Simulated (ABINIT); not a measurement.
# Excitons of CsSnBr3 (Pm-3m): kernels and approximations, part 2 of 2

Wanted: excitons and ε₂ of CsSnBr3 (Pm-3m), with cost.

ABINIT 10.8.3; PBE and many-body steps on it, plane waves. Known limits of the many-body steps: not at the basis limit; screening runs away on this mesh; no spin-orbit coupling; coarse k mesh; bindings not settled in the k mesh.

So far. Step 5 (Excitons): The lowest state lies at 1.654 eV, 0.101 eV under the direct gap. Step 6 (Triplet (no exchange term)): The lowest triplet lies at 1.490 eV; without spin-orbit coupling triplets are dark, so no spectrum is read.

**7. Beyond Tamm-Dancoff**

Level of this step: Bethe-Salpeter equation on PBE with a scissors shift, plane waves, norm-conserving pseudopotentials (ABINIT).

The input, run.abi:

```
acell 3*1.0 Angstrom
rprim 
  5.839005610000 0.000000000000 0.000000000000
  0.000000000000 5.839005610000 0.000000000000
  0.000000000000 0.000000000000 5.839005610000
ntypat 3
znucl 55 50 35
natom 5
typat 1 2 3 3 3
xred 
  0.000000000000 0.000000000000 0.000000000000
  0.500000000000 0.500000000000 0.500000000000
  0.500000000000 0.000000000000 0.500000000000
  0.500000000000 0.500000000000 0.000000000000
  0.000000000000 0.500000000000 0.500000000000
pp_dirpath "pseudos"
pseudos "Cs.upf, Sn.upf, Br.upf"
ecut 38
ngkpt 2 2 2
nshiftk 1
shiftk 0 0 0
kptopt 1
chksymbreak 0
istwfk *1
occopt 1
irdwfk 1
optdriver 99
bs_calctype 1
mbpt_sciss 1.252 eV
bs_loband 36
nband 44
bs_exchange_term 1
bs_coulomb_term 11
bs_coupling 1
bs_algorithm 1
bs_freq_mesh 0 6 0.05 eV
zcut 0.15 eV
ecuteps 4
ecutwfn 19
inclvkb 2
irdscr 1
indata_prefix "in"
outdata_prefix "out"
tmpdata_prefix "tmp"
```

Command:

```bash
> OMP_NUM_THREADS=1 mpirun -n 4 abinit run.abi > log
```

Numbers of over 12 decimals in the logs are rounded to 6 here.

Log:

```text
.Version 10.8.3 of ABINIT. v10.8.2 released Aug 2026.

 Symmetries : space group Pm -3 m (#221); Bravais cP (primitive cubic)
[... echo of the input left out ...]
== DATASET  1 ==================================================================
-   mpi_nproc: 4, omp_nthreads: 1 (-1 if OMP is not activated)

--- !DatasetInfo
iteration_state: {dtset: 1, }
dimensions: {natom: 5, nkpt: 4, mband: 44, nsppol: 1, nspinor: 1, nspden: 1, mpw: 5400, }
cutoff_energies: {ecut:  19.0, pawecutdg:  -1.0, }
electrons: {nelect:   8.20000000E+01, charge:   0.00000000E+00, occopt:   1.00000000E+00, tsmear:   1.00000000E-02, }

 Exciton: Calculation of dielectric properties by solving the Bethe-Salpeter equation
 in frequency domain and reciprocal space on a transitions basis set.
 Based on a program developed by L. Reining, V. Olevano, F. Sottile,
 S. Albrecht, and G. Onida. Incorporated in ABINIT by M. Giantomassi.

.Using double precision arithmetic ; gwpc =  8

[... cell and pseudopotentials left out ...]
--------------------------------------------------------------------------------

 ==== K-mesh for the wavefunctions ====
 Number of points in the irreducible wedge :     4
[... list of points left out ...]
 Together with 48 symmetry operations and time-reversal symmetry
 yields     8 points in the full Brillouin Zone.

 ==== Q-mesh for the screening function ====
 Number of points in the irreducible wedge :     4
[... list of points left out ...]
 Together with 48 symmetry operations and time-reversal symmetry
 yields     8 points in the full Brillouin Zone.

 vcoul_init : cutoff-mode = AUXILIARY_FUNCTION
 q-points for optical limit:   1
     1)      0.000010    0.000020    0.000030
 setmesh: FFT mesh size selected  =    32x   32x   32
          total number of points  =        32768
[...]
q = (  1.756135  0.000000  0.000000) [r.l.u.]
 q = (  0.000000  1.756135  0.000000) [r.l.u.]
 q = (  0.000000  0.000000  1.756135) [r.l.u.]
 q = (  1.756135  0.000000  0.000000) [r.l.u.]
 q = (  0.000000  1.756135  0.000000) [r.l.u.]
 q = (  0.000000  0.000000  1.756135) [r.l.u.]
 Number of electrons calculated from density =   81.4969; Expected =   82.0000
 average of density, n =  0.060664
 r_s =    1.5788
 omega_plasma =   23.7585 [eV]

. Writing resonant excitonic Hamiltonian on file out_BSR; file size=   0.00 [Gb].
. Writing coupling excitonic Hamiltonian on file out_BSC; file size=   0.00 [Gb].
. Direct diagonalization of the full excitonic Hamiltonian, Matrix size= 288
. Using LAPACK sequential version to solve FHv = ev with H positive definite.
 First excitonic eigenvalue:    1.66 [eV].
 Last  excitonic eigenvalue:    8.81 [eV].

 GW  direct gap       1.75  0.00 [eV]
 EXC direct gap       1.66  0.00 [eV]
 EXC binding energy   0.10  0.00 [eV]

 Excitonic eigenvalues up to the GW energy gap [eV]
145 (  1.66  0.00)
146 (  1.66  0.00)
147 (  1.66  0.00)

 Macroscopic dielectric function:
 omega [eV] <KS_RPA_nlf>  <GW_RPA_nlf>  <BSE>
   0.0000 124.8620   0.0000  42.4197   0.0000  44.4706   0.0000
   0.0500 125.5704   6.3870  42.4487   0.1793  44.5069   0.2251
   0.1000 127.7074  13.3736  42.5360   0.3602  44.6161   0.4526
[...]
0.4000 142.0343 137.3592  44.3668   1.5848  46.9210   2.0187
   0.4500 108.3475 181.9299  44.9167   1.8332  47.6190   2.3448

 Writing KS-RPA macroscopic dielectric function without local fields to file: out_RPA_NLF_MDF
 Writing GW-RPA macroscopic dielectric function without local fields to file: out_GW_NLF_MDF
 Writing EXC Macroscopic dielectric function to file: out_EXC_MDF

== END DATASET(S) ==============================================================
================================================================================

 -outvars: echo values of variables after computation  --------
           etotal      0.0000000000E+00
            nband          44
             nkpt           4
          spgroup         221
 [... the other variables as echoed above ...]

 Calculation completed.
```

Run time: 12 s. Hardware: 4 MPI ranks of Intel Xeon Platinum 8259CL at 2.50GHz (Skylake/Cascade Lake), shared host; peak memory 0.66 GiB; 47 s of CPU time.

Numbers from this step:

```yaml
direct_gap_of_the_transition_levels: 1.755 eV
transitions_in_the_window: 144
lowest_state: 1.66 eV
binding_of_the_lowest_state_below_the_direct_gap: 0.09500 eV
coulomb_term_of_one_mesh_cell: 0.03174 eV
```

The lowest state lies at 1.660 eV, 0.095 eV under the direct gap.

Mean over the three Cartesian directions of q; broadening 0.15 eV; transition window only. Limits: finite bands, cutoff and mesh; no spin-orbit coupling; coarse k mesh. Table of ε₂ by photon energy; read off at these points:

```csv
photon energy (eV),BSE,no electron-hole interaction,"Kohn-Sham, no shift"
0.00,0,0,0
0.20,0.925,0.734,32.3
0.40,2.02,1.58,137
0.50,2.70,2.10,206
0.60,3.54,2.72,145
0.80,5.99,4.45,40.5
1.00,10.7,7.51,16.3
1.20,21.7,14.0,9.11
1.40,57.8,31.6,6.93
1.60,199,102,8.08
1.65,227,141,9.16
1.75,162,210,13.4
1.80,118,193,17.2
2.00,36.1,57.5,43.7
2.20,16.2,22.0,16.4
2.40,9.32,11.8,6.41
2.60,6.75,8.38,3.89
2.80,7.09,8.33,3.68
3.00,14.6,14.0,5.37
3.20,11.9,40.0,5.86
3.40,4.64,23.1,14.6
3.60,2.86,8.26,13.3
3.80,2.60,4.65,11.1
4.00,4.18,3.87,4.34
4.20,4.00,5.32,2.05
4.40,3.73,5.57,1.30
4.60,8.12,11.4,1.06
4.80,4.50,16.1,1.15
5.00,3.42,11.7,1.66
5.20,1.88,5.84,1.59
5.40,1.44,2.54,0.707
5.60,0.936,1.58,0.493
5.80,0.828,1.20,0.449
```

**8. Model screening**

Edit run.abi of step 7 so:

```diff
@@ -29,9 +29,9 @@
 mbpt_sciss 1.252 eV
-bs_loband 36
-nband 44
+bs_loband 33
+nband 50
 bs_exchange_term 1
-bs_coulomb_term 11
-bs_coupling 1
-bs_algorithm 1
-bs_freq_mesh 0 6 0.05 eV
+bs_coulomb_term 21
+bs_coupling 0
+bs_algorithm 2
+bs_freq_mesh 0 8 0.05 eV
 zcut 0.15 eV
@@ -40,3 +40,6 @@
 inclvkb 2
-irdscr 1
+mdf_epsinf 110.34
+irdden 1
+bs_haydock_niter 300
+bs_haydock_tol -0.02 0
 indata_prefix "in"
```

Log:

```text
.Version 10.8.3 of ABINIT. v10.8.2 released Aug 2026.

 Symmetries : space group Pm -3 m (#221); Bravais cP (primitive cubic)
[... echo of the input left out ...]
== DATASET  1 ==================================================================
-   mpi_nproc: 4, omp_nthreads: 1 (-1 if OMP is not activated)

--- !DatasetInfo
iteration_state: {dtset: 1, }
dimensions: {natom: 5, nkpt: 4, mband: 50, nsppol: 1, nspinor: 1, nspden: 1, mpw: 5400, }
cutoff_energies: {ecut:  19.0, pawecutdg:  -1.0, }
[...]
0.0500 126.7602   6.3877  43.4121   0.1796  43.1617   0.1736
   0.1000 128.8976  13.3750  43.4995   0.3609  43.2463   0.3488
[...]
0.4000 143.2315 137.3648  45.3337   1.5875  45.0185   1.5304
   0.4500 109.5467 181.9363  45.8847   1.8364  45.5500   1.7689

== END DATASET(S) ==============================================================
================================================================================

 -outvars: echo values of variables after computation  --------
           etotal      0.0000000000E+00
            nband          50
             nkpt           4
          spgroup         221
 [... the other variables as echoed above ...]

 Calculation completed.
```

The job ended after 45 s (4 MPI ranks; peak memory 0.81 GiB).

This step gave:

- direct gap of the transition levels: 1.755 eV
- transitions in the window: 648
- Coulomb term of one mesh cell: 0.03174 eV

**9. Empty states on the mesh, 4×4×4 mesh, 58 bands**

This step: DFT, PBE, plane waves, norm-conserving pseudopotentials.

Edit run.abi of step 8 so:

```diff
@@ -18,28 +18,15 @@
 ecut 38
-ngkpt 2 2 2
+ngkpt 4 4 4
 nshiftk 1
-shiftk 0 0 0
-kptopt 1
+shiftk 0.11 0.21 0.31
+kptopt 3
 chksymbreak 0
+iscf -2
+irdden 1
 istwfk *1
-occopt 1
-irdwfk 1
-optdriver 99
-bs_calctype 1
-mbpt_sciss 1.252 eV
-bs_loband 33
-nband 50
-bs_exchange_term 1
-bs_coulomb_term 21
-bs_coupling 0
-bs_algorithm 2
-bs_freq_mesh 0 8 0.05 eV
-zcut 0.15 eV
-ecuteps 4
-ecutwfn 19
-inclvkb 2
-mdf_epsinf 110.34
-irdden 1
-bs_haydock_niter 300
-bs_haydock_tol -0.02 0
+nband 58
+nbdbuf 4
+tolwfr 1e-09
+nstep 60
+prtvol 0
 indata_prefix "in"
```

Log:

```text
.Version 10.8.3 of ABINIT. v10.8.2 released Aug 2026.

 Symmetries : space group Pm -3 m (#221); Bravais cP (primitive cubic)
[... echo of the input left out ...]
== DATASET  1 ==================================================================
-   mpi_nproc: 4, omp_nthreads: 1 (-1 if OMP is not activated)

--- !DatasetInfo
iteration_state: {dtset: 1, }
dimensions: {natom: 5, nkpt: 64, mband: 58, nsppol: 1, nspinor: 1, nspden: 1, mpw: 15068, }
cutoff_energies: {ecut:  38.0, pawecutdg:  -1.0, }
[...]
0.00314    0.19466    0.23177    0.23201    0.25466    0.25532    0.25539    0.27993
   0.28495    0.28751    0.34887    0.35396    0.35462    0.43041    0.43583    0.43704
   0.44064    0.44265
 prteigrs : prtvol=0 or 1, do not print more k-points.

== END DATASET(S) ==============================================================
================================================================================

 -outvars: echo values of variables after computation  --------
            nband          58
             nkpt          64
          spgroup         221
 [... the other variables as echoed above ...]

 Calculation completed.
```

The job ended after 12 min (4 MPI ranks; peak memory 1.3 GiB; 50 min of CPU time).

This step gave:

* gap: 1.004 eV
* k of the valence top: -0.4725, -0.4475, -0.4225
* k of the conduction bottom: -0.4725, -0.4475, -0.4225
* least direct gap: 1.004 eV
* k points computed: 64
* lowest point of the top converged band, above the valence top: 6.826 eV

On this mesh the gap is 1.004 eV.

**10. Denser, shifted k mesh (4×4×4)**

This step: Bethe-Salpeter equation on PBE with a scissors shift, plane waves, norm-conserving pseudopotentials.

Edit run.abi of step 9 so:

```diff
@@ -23,10 +23,23 @@
 chksymbreak 0
-iscf -2
+istwfk *1
+occopt 1
+irdwfk 1
+optdriver 99
+bs_calctype 1
+mbpt_sciss 1.252 eV
+bs_loband 33
+nband 51
+bs_exchange_term 1
+bs_coulomb_term 21
+bs_coupling 0
+bs_algorithm 2
+bs_freq_mesh 0 8 0.05 eV
+zcut 0.15 eV
+ecuteps 3
+ecutwfn 19
+inclvkb 2
+mdf_epsinf 110.34
 irdden 1
-istwfk *1
-nband 58
-nbdbuf 4
-tolwfr 1e-09
-nstep 60
-prtvol 0
+bs_haydock_niter 300
+bs_haydock_tol -0.02 0
 indata_prefix "in"
```

Log:

```text
.Version 10.8.3 of ABINIT. v10.8.2 released Aug 2026.

 Symmetries : space group Pm -3 m (#221); Bravais cP (primitive cubic)
[... echo of the input left out ...]
== DATASET  1 ==================================================================
-   mpi_nproc: 4, omp_nthreads: 1 (-1 if OMP is not activated)

--- !DatasetInfo
iteration_state: {dtset: 1, }
dimensions: {natom: 5, nkpt: 64, mband: 51, nsppol: 1, nspinor: 1, nspden: 1, mpw: 5350, }
cutoff_energies: {ecut:  19.0, pawecutdg:  -1.0, }
[...]
0.0500   6.5552   0.0223   4.7117   0.0039   4.7404   0.0040
   0.1000   6.5658   0.0449   4.7137   0.0079   4.7424   0.0081
[...]
0.4000   6.7954   0.2171   4.7534   0.0326   4.7832   0.0335
   0.4500   6.8674   0.2593   4.7649   0.0371   4.7950   0.0381

== END DATASET(S) ==============================================================
================================================================================

 -outvars: echo values of variables after computation  --------
           etotal      0.0000000000E+00
            nband          51
             nkpt          64
          spgroup         221
 [... the other variables as echoed above ...]

 Calculation completed.
```

Wall time 38 min (4 MPI ranks); peak memory 5.1 GiB; 2.5 h of CPU time.

This step gave:

```yaml
direct_gap_of_the_transition_levels: 2.256 eV
transitions_in_the_window: 5760
coulomb_term_of_one_mesh_cell: 0.01587 eV
```

**11. The runs together**

Times are wall times on 4 MPI ranks of Intel Xeon Platinum 8259CL at 2.50GHz (Skylake/Cascade Lake), shared host, good to a factor of about two.

```csv
run,mesh,transitions,broadening (eV),direct gap (eV),lowest state (eV),binding (eV),mesh cell's term (eV),tallest peak (eV),height,time
excitons,2×2×2,648,0.15,1.755,1.654,0.101,0.032,1.65,251,45 s
triplet (no exchange term),2×2×2,144,0.15,1.755,1.490,0.265,0.032,-,-,11 s
beyond Tamm-Dancoff,2×2×2,144,0.15,1.755,1.660,0.095,0.032,1.65,227,12 s
model screening,2×2×2,648,0.15,1.755,-,-,0.032,1.80,205,45 s
"denser, shifted k mesh (4×4×4)",4×4×4,5760,0.15,2.256,-,-,0.016,3.30,6.82,38 min
```

**12. What came out**

| Item | Value |
| --- | --- |
| excitons | lowest state 1.654 eV |
| triplet (no exchange term) | lowest state 1.490 eV |
| beyond Tamm-Dancoff | lowest state 1.660 eV |
| model screening | tallest peak 1.8 eV |
| denser, shifted k mesh (4×4×4) | tallest peak 3.3 eV |

What this shows: On the 2×2×2 mesh the lowest exciton lies at 1.654 eV, 0.101 eV below the direct gap; one cell of the mesh carries a screened Coulomb term of 0.03 eV, so this binding is not shown settled. Triplet (no exchange term), against «excitons (2×2×2)»: the lowest state moves by −0.164 eV (keys changed: bs_loband, nband, bs_exchange_term and bs_freq_mesh). Triplets are dark. Beyond Tamm-Dancoff, against «excitons (2×2×2)»: the lowest state stays within 0.01 eV (keys changed: bs_loband, nband, bs_coupling and bs_freq_mesh). Model screening, against «excitons (2×2×2)»: the tallest peak goes from 1.65 eV to 1.80 eV (keys changed: bs_coulomb_term, bs_algorithm, irdscr, mdf_epsinf, irdden, bs_haydock_niter and bs_haydock_tol). Denser, shifted k mesh (4×4×4), against «model screening (2×2×2)»: the tallest peak goes from 1.80 eV to 3.30 eV (keys changed: ngkpt, shiftk, kptopt, nband, ecuteps and the band window). For «beyond Tamm-Dancoff» the program prints the energy to 0.01 eV alone, so further digits and smaller shifts mean nothing. A rigid shift treats all transitions alike. In the G0W0 table the openings from the upper filled bands to the empty bands at the same k run from +1.25 to +1.92 eV (median +1.67), where the shift is +1.25 eV, so peaks stand off by such differences. Lines within a few meV of each other can be one level split by numerical noise, or distinct levels. Screening is static and electronic alone, and only transitions inside the band window count. The 2×2×2 mesh is coarse for this cell, which bears on the long-range parts of exchange and screening. The many-body steps are scalar-relativistic: spin-orbit coupling is not in them.

[Paths, hosts, dates, memory and timing lines, banners, echoed tables and standing remarks are left out of the program output.]

[Logs are printed without paths, hosts, clocks, repeated set-up lines and the standing remarks that a program may print on its own settings, such as how far it seeks lower states.]

[Runs of the session that timed out or met a known fault of the program may be left out.]

[Hosts, paths, dates, database ids (printed as entryN), source tags and the programs' standing remarks are cut or masked in the printed files.]

[G0W0 gaps are taken among the corrected bands and points alone; a level outside them can change the order at an edge.]

[Where the unnamed code stands beside ABINIT at settings called matched, ABINIT's density can come from a denser mesh and the files from another edition; pairs whose starting gaps differed by over 0.03 eV were left out, so agreement reads better than it is.]
